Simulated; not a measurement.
## PbI2 (P6_3mc): band gap by G0W0 on LDA

Aim: the quasiparticle gap of PbI2 (P6_3mc), starting from LDA.

Program: an electronic-structure code. Level of theory: LDA, then G0W0 on it, plane waves, PAW. Results are calculated unless marked as measured.

### Step 1. The structure

The structure is hexagonal, space group P6_3mc (No. 186). Conventional cell: a = 4.557 Å, b = 4.557 Å, c = 13.958 Å, α = 90.00°, β = 90.00°, γ = 120.00°. Pb has 6 I at 3.22 Å nearest. I has 3 Pb at 3.22 Å nearest. Nearest to I lie 3 Pb at 3.22 Å. Farther neighbours and most contacts between anions are not listed.

As a file:

```cif
data_structure
_symmetry_space_group_name_H-M 'P 1'
_symmetry_Int_Tables_number 1
_cell_length_a 4.5570
_cell_length_b 4.5570
_cell_length_c 13.9580
_cell_angle_alpha 90.000
_cell_angle_beta 90.000
_cell_angle_gamma 120.000
_cell_volume 251.02
loop_
_atom_site_label
_atom_site_type_symbol
_atom_site_fract_x
_atom_site_fract_y
_atom_site_fract_z
_atom_site_occupancy
Pb1 Pb 0.33333 0.66667 0.00000 1
Pb2 Pb 0.66667 0.33333 0.50000 1
I3 I 0.33333 0.66667 0.36700 1
I4 I 0.66667 0.33333 0.86700 1
I5 I 0.00000 0.00000 0.63300 1
I6 I 0.00000 0.00000 0.13300 1
```

The cell and positions come from the Crystallography Open Database and are kept as given unless a step says otherwise. This is not the form that PbI2 usually takes at ambient conditions. Spin-orbit coupling is left out unless a step names it. The default PAW set here is soft_2. Its files were made with PBE.

### Step 2. The LDA band structure

Levels along a band path and on the mesh show where this functional puts the band edges.

This step: DFT, LDA, plane waves, PAW.

The input, input.yaml:

```yaml
crystal:
  lattice:
    - [4.557, 0.0, 0.0]
    - [-2.2785, 3.946477765, 0.0]
    - [0.0, 0.0, 13.958]
  atoms:
    - { symbol: Pb, position: [0.3333333333, 0.6666666667, 0.0] }
    - { symbol: Pb, position: [0.6666666667, 0.3333333333, 0.5] }
    - { symbol: I, position: [0.3333333333, 0.6666666667, 0.367] }
    - { symbol: I, position: [0.6666666667, 0.3333333333, 0.867] }
    - { symbol: I, position: [0.0, 0.0, 0.633] }
    - { symbol: I, position: [0.0, 0.0, 0.133] }
kpoints:
  mp_grid: { grid: [6, 6, 2] }
  band_path:
    path:
      - [[0.0, 0.0, 0.0], [0.5, 0.0, 0.0], [0.33333333, 0.33333333, 0.0], [0.0, 0.0, 0.0], [0.0, 0.0, 0.5], [0.5, 0.0, 0.5], [0.33333333, 0.33333333, 0.5], [0.0, 0.0, 0.5]]
      - [[0.5, 0.0, 0.5], [0.5, 0.0, 0.0]]
      - [[0.33333333, 0.33333333, 0.5], [0.33333333, 0.33333333, 0.0]]
    npoints: 10
hamiltonian:
  xc: lda
scf:
  occupations: { method: fermi_dirac, width: 0.02 }
  n_extra_bands: 6
output:
  eigenvalues: true
  write_density: true
  write_potential: true
  elf: true
  volumetric_format: npy
```

On the command line:

```bash
$ dft run input.yaml --threads 3 --pin off --max-ram 64512MiB --backend cuda --events-out ev --progress --plain --runs-dir out --devices 1 --max-vram 24GiB  # rebuilt from the run's record
```

Numbers of over 12 decimals in the logs are rounded to 6 here.

Log:

```text
scf.n_extra_bands = 6 over 48 filled bands (N_el = 96.0): the run solves 54 bands
GPUs: using 1 of 1 available (devices: 1).
Engine: dft, x86_64-unknown-linux-gnu
Pseudopotentials: kind: paw
Pseudopotential: Pb, paw, valence charge 14, recommended cutoff 420 eV (normal), Pb.paw
Pseudopotential: I, paw, valence charge 17, recommended cutoff 420 eV (normal), I.paw
Functional definition: SPW92
  exchange = slater_x
  correlation = pw_c
device memory: the entry about to start is reckoned to put 5.2 GiB on a device that reports 57.4 GiB free (of which the cap on the GPU budget leaves the run 24.0 GiB)
GPU FFT provider: cuFFT
GPU libraries: cuBLAS 13.8.2, cuFFT 12.4.0, cuSOLVER 12.3.4
Crystal: 6 atoms, lattice volume = 251.022 Å³
Basis set: ecut = 420 eV, 4937 PW (Γ)
Bands: 54, of which v1, the nominal top of the filled ones, is band 48 counted from 1 (47 counted from 0)
Symmetry: 12 space group operations
Space group: P63mc (ITA 186), of the structure as read, at distance tolerance 6.3e-5 Å
k-points: 14 of 72
Non-local potential: Pb, projectors of the file, l = 0: 2, l = 1: 2, l = 2: 2, l = 3: 2
Non-local potential: I, projectors of the file, l = 0: 2, l = 1: 2, l = 2: 2, l = 3: 2
PAW form: soft (Blöchl's): semilocal exchange-correlation on the pseudo side does not see the compensation charge
PAW frozen core: Pb, regenerated for the run's functional, and the local potential with it (the file was generated under x = pbe(κ = 0.804, μ = 0.219515), c = pbe(β = 0.066725))
PAW frozen core: I, regenerated for the run's functional, and the local potential with it (the file was generated under x = pbe(κ = 0.804, μ = 0.219515), c = pbe(β = 0.066725))
PAW one-centre angular grid: Pb, 590 points (default); XC on 64 Gauss nodes
PAW one-centre angular grid: I, 590 points (default); XC on 64 Gauss nodes
Initial density: superposition of atomic densities (neutral atoms: chi_scale 0, normalization atom), corrected by the library's trained network
Initial wavefunctions: pseudopotential atomic-orbital guess
GPU buffer pool allocated for 98304 grid points (all kernels)
GPU transforms: local potential and band sums: pruned to the plane-wave sphere, on 30×32×96
Functional: x = slater, c = lda
SCF iter   1: F=—  HF=-52631.617100 eV  |F-HF|=—  |Δ(HF+E_count)|=         —  Δρ=4.05e-3  dr2=3.33e-2  ethr=1.77e-3  ⟨swp⟩=8.9  Hψ=3340  notcnv=0
preconditioner: auto → Resta (q_TF=auto, 2.324 Å⁻¹)  ε∞=3.1  [insulator: Δε(μ)=1.998 eV  Ē_g=12.077 eV  σ=0.020 eV  W_gap=1.00  n_scr=52 (ndim 8)  ℏωp=17.5 eV  f_vac=0.120  D(μ)=0.00/eV (n_scr^D=0)  ε∞_Penn≈3.1]
SCF iter   2: F=—  HF=-52631.607467 eV  |F-HF|=—  |Δ(HF+E_count)|=   9.63e-3  Δρ=2.18e-3  dr2=6.69e-3  ethr=3.47e-5  ⟨swp⟩=3.4  Hψ=1336  notcnv=0  defer=25
SCF iter   3: F=—  HF=-52631.606752 eV  |F-HF|=—  |Δ(HF+E_count)|=   7.16e-4  Δρ=3.49e-4  dr2=2.83e-4  ethr=6.97e-6  ⟨swp⟩=2.1  Hψ=1193  notcnv=0  defer=25
SCF iter   4: F=—  HF=-52631.606969 eV  |F-HF|=—  |Δ(HF+E_count)|=   2.18e-4  Δρ=1.04e-4  dr2=3.60e-5  ethr=2.94e-7  ⟨swp⟩=2.0  Hψ=1403  notcnv=0  defer=25
SCF iter   5: F=—  HF=-52631.606970 eV  |F-HF|=—  |Δ(HF+E_count)|=   1.04e-6  Δρ=2.35e-5  dr2=2.08e-6  ethr=3.75e-8  ⟨swp⟩=2.0  Hψ=972  notcnv=0  defer=25
SCF iter   6: F=—  HF=-52631.606971 eV  |F-HF|=—  |Δ(HF+E_count)|=   9.82e-7  Δρ=7.75e-6  dr2=2.69e-7  ethr=2.16e-9  ⟨swp⟩=2.1  Hψ=1316  notcnv=0  defer=25
SCF iter   7: F=-52631.606971 eV  HF=-52631.606971 eV  |F-HF|=8.02e-9  |Δ(HF+E_count)|=   1.25e-7  Δρ=2.35e-6  dr2=3.27e-8  ethr=1.04e-10  ⟨swp⟩=8.5  Hψ=2009  notcnv=0
SCF 1 converged in 7 iterations: F = -52631.606971 eV  dr2 = 3.27e-8
  greatest PAW one-centre occupation: 1.000 electrons in one spin orbital (limit 2), on the I atom at site 3 (counted from 0), in its partial waves of l = 2
device memory: the entry about to start is reckoned to put 12.1 GiB on a device that reports 57.4 GiB free (of which the cap on the GPU budget leaves the run 24.0 GiB)
NSCF: frozen V_eff on 93 k-points, pencils in batches of 32, up to order 240
SCF converged after 7 iterations
Free energy (F): -52631.606971 eV
Harris-Foulkes:  -52631.606971 eV  (|F-HF|=8.02e-9)
Internal energy: -52631.606971 eV  (E = F + TS)
E sigma→0 (E₀):  -52631.606971 eV
Fermi energy:    5.872059 eV
--- Per-component energies (eV) ---
  E_band       = -1769.562609
  E_kinetic    = 1332.462769
  E_local      = -11014.980652  (includes V_loc(G=0)·N_el)
  E_nonlocal   = 363.953717
  E_hartree    = 5335.234417
  E_xc         = -947.654499
  E_vxc        = -781.472567  (∫ρ·V_xc dr)
  E_paw        = -38837.951228  (= ΣΔE_a)
  E_vpaw       = -2340.003755  (= ΣTr[D̂ρ^β])
  E_aug_tail   = 0.000309  (compensation charges beyond the density's cutoff)
  E_ewald      = -8865.641237
  E_core_change = 2.969433  (= ΣΔE_core)
  E_smearing   = -0.000000  (= −TS)
  E_closure    = 0.000000  (closes the sum)
  Σ components = -52631.606971   (vs F -52631.606971, Δ=0.00e0)
--- Band table (eV; the first three rows and the last of 14) ---
  k-point 0: bands = [... 44 lower, 4.1120, 4.1157, 4.1157, 4.8564, 6.8877, 7.1381, 7.9427, 7.9427, ... 2 higher]
  k-point 1: bands = [... 44 lower, 4.0476, 4.0476, 4.5634, 4.5634, 7.0138, 7.0138, 7.9916, 7.9916, ... 2 higher]
  k-point 2: bands = [... 44 lower, 4.1730, 4.2325, 4.5185, 4.6826, 7.3646, 7.6644, 8.0634, 8.1708, ... 2 higher]
  k-point 13: bands = [... 44 lower, 3.6817, 3.6817, 4.4486, 4.4486, 8.4663, 8.4663, 8.5255, 8.5255, ... 2 higher]
```

Run time: 5.3 s. Hardware: 1 × NVIDIA H100 80GB HBM3 (shared by 3 runs) with 3 threads of AMD EPYC 7R13 (Zen 3), shared host; peak memory 1.2 GiB; 10 s of CPU time.

This step gave:

```
filled bands         : 48
gap                  : 2.031 eV
valence top at       : Γ
conduction bottom at : Γ
least direct gap     : 2.031 eV
```

Over mesh and path the gap is 2.031 eV, direct, at k = Γ.

The electronic bands at the labelled points (eV, zero at the top of the highest nominally filled band):

```
    point  band 45  band 46  band 47  band 48  band 49  band 50  band 51  band 52
        Γ    -0.74    -0.74    -0.74     0.00     2.03     2.28     3.09     3.09
  halfway    -0.76    -0.70    -0.50    -0.19     2.52     3.05     3.46     3.69
        M    -1.05    -0.90    -0.77    -0.68     2.70     3.14     3.57     3.87
  halfway    -0.97    -0.89    -0.48    -0.46     3.26     3.37     3.59     3.63
        K    -1.38    -0.77    -0.27    -0.27     3.19     3.51     3.51     4.17
  halfway    -1.04    -0.72    -0.44    -0.14     3.12     3.18     3.27     3.68
        Γ    -0.74    -0.74    -0.74     0.00     2.03     2.28     3.09     3.09
  halfway    -0.76    -0.76    -0.57    -0.08     2.07     2.25     3.10     3.10
        A    -0.81    -0.81    -0.29    -0.29     2.16     2.16     3.14     3.14
  halfway    -0.83    -0.83    -0.40    -0.40     2.83     2.83     3.57     3.57
        L    -0.95    -0.95    -0.58    -0.58     2.85     2.85     3.79     3.79
  halfway    -1.07    -1.07    -0.39    -0.39     3.24     3.24     3.73     3.73
        H    -1.17    -1.17    -0.41    -0.41     3.61     3.61     3.67     3.67
  halfway    -0.74    -0.74    -0.29    -0.29     3.04     3.04     3.50     3.50
        A    -0.81    -0.81    -0.29    -0.29     2.16     2.16     3.14     3.14
jump to L    -0.95    -0.95    -0.58    -0.58     2.85     2.85     3.79     3.79
  halfway    -1.09    -0.82    -0.80    -0.56     2.73     3.04     3.63     3.93
        M    -1.05    -0.90    -0.77    -0.68     2.70     3.14     3.57     3.87
jump to H    -1.17    -1.17    -0.41    -0.41     3.61     3.61     3.67     3.67
  halfway    -1.28    -0.88    -0.33    -0.33     3.33     3.56     3.56     4.02
        K    -1.38    -0.77    -0.27    -0.27     3.19     3.51     3.51     4.17
```

ELF in the ac plane at fractional y = 0.333, with atoms of Pb and I within 0.2 Å of it. It is the smooth field of the valence electrons, not physical close to the nuclei.

Values, 24 rows by 14 columns, each cell a mean:
```
0.17 0.22 0.26 0.24 0.19 0.17 0.28 0.45 0.59 0.63 0.60 0.50 0.32 0.18
0.23 0.13 0.13 0.13 0.20 0.42 0.64 0.67 0.62 0.59 0.61 0.66 0.67 0.51
0.47 0.16 0.06 0.12 0.38 0.68 0.68 0.57 0.35 0.31 0.31 0.52 0.66 0.71
0.54 0.19 0.04 0.12 0.45 0.72 0.69 0.59 0.36 0.32 0.32 0.54 0.67 0.74
0.33 0.09 0.02 0.05 0.25 0.57 0.73 0.72 0.67 0.64 0.66 0.71 0.73 0.64
0.06 0.04 0.04 0.03 0.05 0.13 0.34 0.53 0.65 0.68 0.66 0.57 0.39 0.19
0.19 0.31 0.38 0.34 0.22 0.09 0.05 0.06 0.11 0.15 0.13 0.07 0.05 0.08
0.57 0.67 0.71 0.69 0.61 0.41 0.17 0.05 0.02 0.01 0.02 0.04 0.14 0.34
0.66 0.72 0.74 0.74 0.69 0.53 0.25 0.09 0.05 0.05 0.05 0.08 0.21 0.44
0.52 0.65 0.70 0.68 0.57 0.35 0.19 0.18 0.24 0.27 0.25 0.20 0.18 0.29
0.23 0.33 0.41 0.36 0.25 0.20 0.28 0.38 0.39 0.36 0.38 0.40 0.31 0.22
0.14 0.09 0.08 0.08 0.12 0.25 0.40 0.36 0.10 0.02 0.06 0.30 0.41 0.30
0.14 0.13 0.15 0.14 0.14 0.23 0.37 0.39 0.20 0.11 0.16 0.36 0.39 0.27
0.31 0.47 0.54 0.50 0.36 0.23 0.23 0.32 0.39 0.40 0.40 0.34 0.25 0.20
0.60 0.70 0.72 0.71 0.63 0.43 0.21 0.14 0.15 0.17 0.16 0.13 0.17 0.35
0.66 0.72 0.73 0.72 0.67 0.53 0.28 0.10 0.04 0.03 0.03 0.06 0.21 0.46
0.44 0.52 0.55 0.53 0.46 0.33 0.17 0.06 0.02 0.01 0.01 0.03 0.12 0.27
0.08 0.10 0.11 0.10 0.08 0.06 0.03 0.01 0.01 0.00 0.00 0.01 0.02 0.05
0.17 0.21 0.23 0.22 0.18 0.12 0.05 0.02 0.01 0.00 0.01 0.02 0.05 0.10
0.56 0.64 0.67 0.66 0.59 0.44 0.22 0.07 0.02 0.01 0.01 0.06 0.18 0.37
0.65 0.71 0.73 0.72 0.68 0.55 0.31 0.11 0.02 0.01 0.02 0.08 0.26 0.48
0.50 0.57 0.60 0.58 0.52 0.40 0.22 0.08 0.02 0.01 0.02 0.07 0.19 0.35
0.22 0.27 0.29 0.28 0.23 0.16 0.09 0.04 0.02 0.02 0.02 0.03 0.08 0.14
0.18 0.23 0.26 0.24 0.20 0.13 0.08 0.08 0.12 0.15 0.14 0.09 0.07 0.10
```
Columns run along a (4.6 Å), rows up along c (14.0 Å). Atoms in or near the plane, at fractional coordinates: Pb at (0.67, 0.50), I at (0.67, 0.87).

Electrostatic potential energy in the ac plane at fractional y = 0.333, with atoms of Pb and I within 0.2 Å of it. With pseudopotentials it is smooth inside the atoms' cores, unlike the true potential.

Ten even steps from '_' (-28 eV) to '@' (11 eV), each cell a mean:
```
%%%%%%%%%%@@@@@@@@%%%%@@@@@@
@@@@@@@@@@@@%%**======++##%%
@@@@@@@@@@%%++==##%%%%==++%%
@@@@@@@@@@%%++==##@@%%==++%%
@@@@@@@@@@@@%%**======++##@@
@@@@@@@@@@@@@@@@@@%%%%@@@@@@
@@@@@@@@@@@@@@@@@@@@@@@@@@@@
@@@@@@@@@@@@@@@@@@@@@@@@@@@@
@@%%%%%%@@@@@@@@@@@@@@@@@@@@
@@%%%%%%@@@@@@%%%%##%%%%@@@@
@@@@@@@@@@%%##==......--**%%
@@@@@@@@@@%%==____..____--##
@@@@@@@@@@%%++__________==##
@@@@@@@@@@@@%%**==----**%%%%
@@%%%%%%@@@@@@@@%%%%%%@@@@@@
@@%%%%%%@@@@@@@@@@@@@@@@@@@@
@@@@@@@@@@@@@@@@@@@@@@@@@@@@
@@@@@@@@@@@@@@@@@@@@@@@@@@@@
@@@@@@@@@@@@@@@@@@@@@@@@@@@@
@@@@@@@@@@@@@@@@@@@@@@@@@@@@
@@%%%%%%@@@@@@@@@@@@@@@@@@@@
@@%%%%%%@@@@@@@@@@@@@@@@@@@@
@@%%%%%%%%@@@@@@@@@@@@@@@@@@
%%%%%%%%%%@@@@@@@@@@@@@@@@@@
```
Columns run along a (4.6 Å; values clipped at the 3rd and 97th percentile), rows up along c (14.0 Å). Atoms in or near the plane, at fractional coordinates: Pb at (0.67, 0.50), I at (0.67, 0.87).

(Part 1 of 2 ends here.)

[Paths, hosts, dates, memory and timing lines, banners, echoed tables and standing remarks are left out of the program output.]

[Logs are printed without paths, hosts, clocks, repeated set-up lines and the standing remarks that a program may print on its own settings, such as how far it seeks lower states.]

[Runs of the session that timed out or met a known fault of the program may be left out.]

[Cells called generated may have been cut or substituted from an entry of the Crystallography Open Database or the Materials Project.]

[Hosts, paths, dates, database ids (printed as entryN), source tags and the programs' standing remarks are cut or masked in the printed files.]

[Where an RPA ε∞ is given, it is that of the G0W0 mesh and is not shown converged in it. Names of k-points follow the symmetry that the program found, which can be lower than the space group named. Band edges on a path are those of the sampled points; other points can move an edge, and change direct to indirect where valleys lie close.]

[Hybrid gaps are those of their k-mesh and are not shown converged in it.]
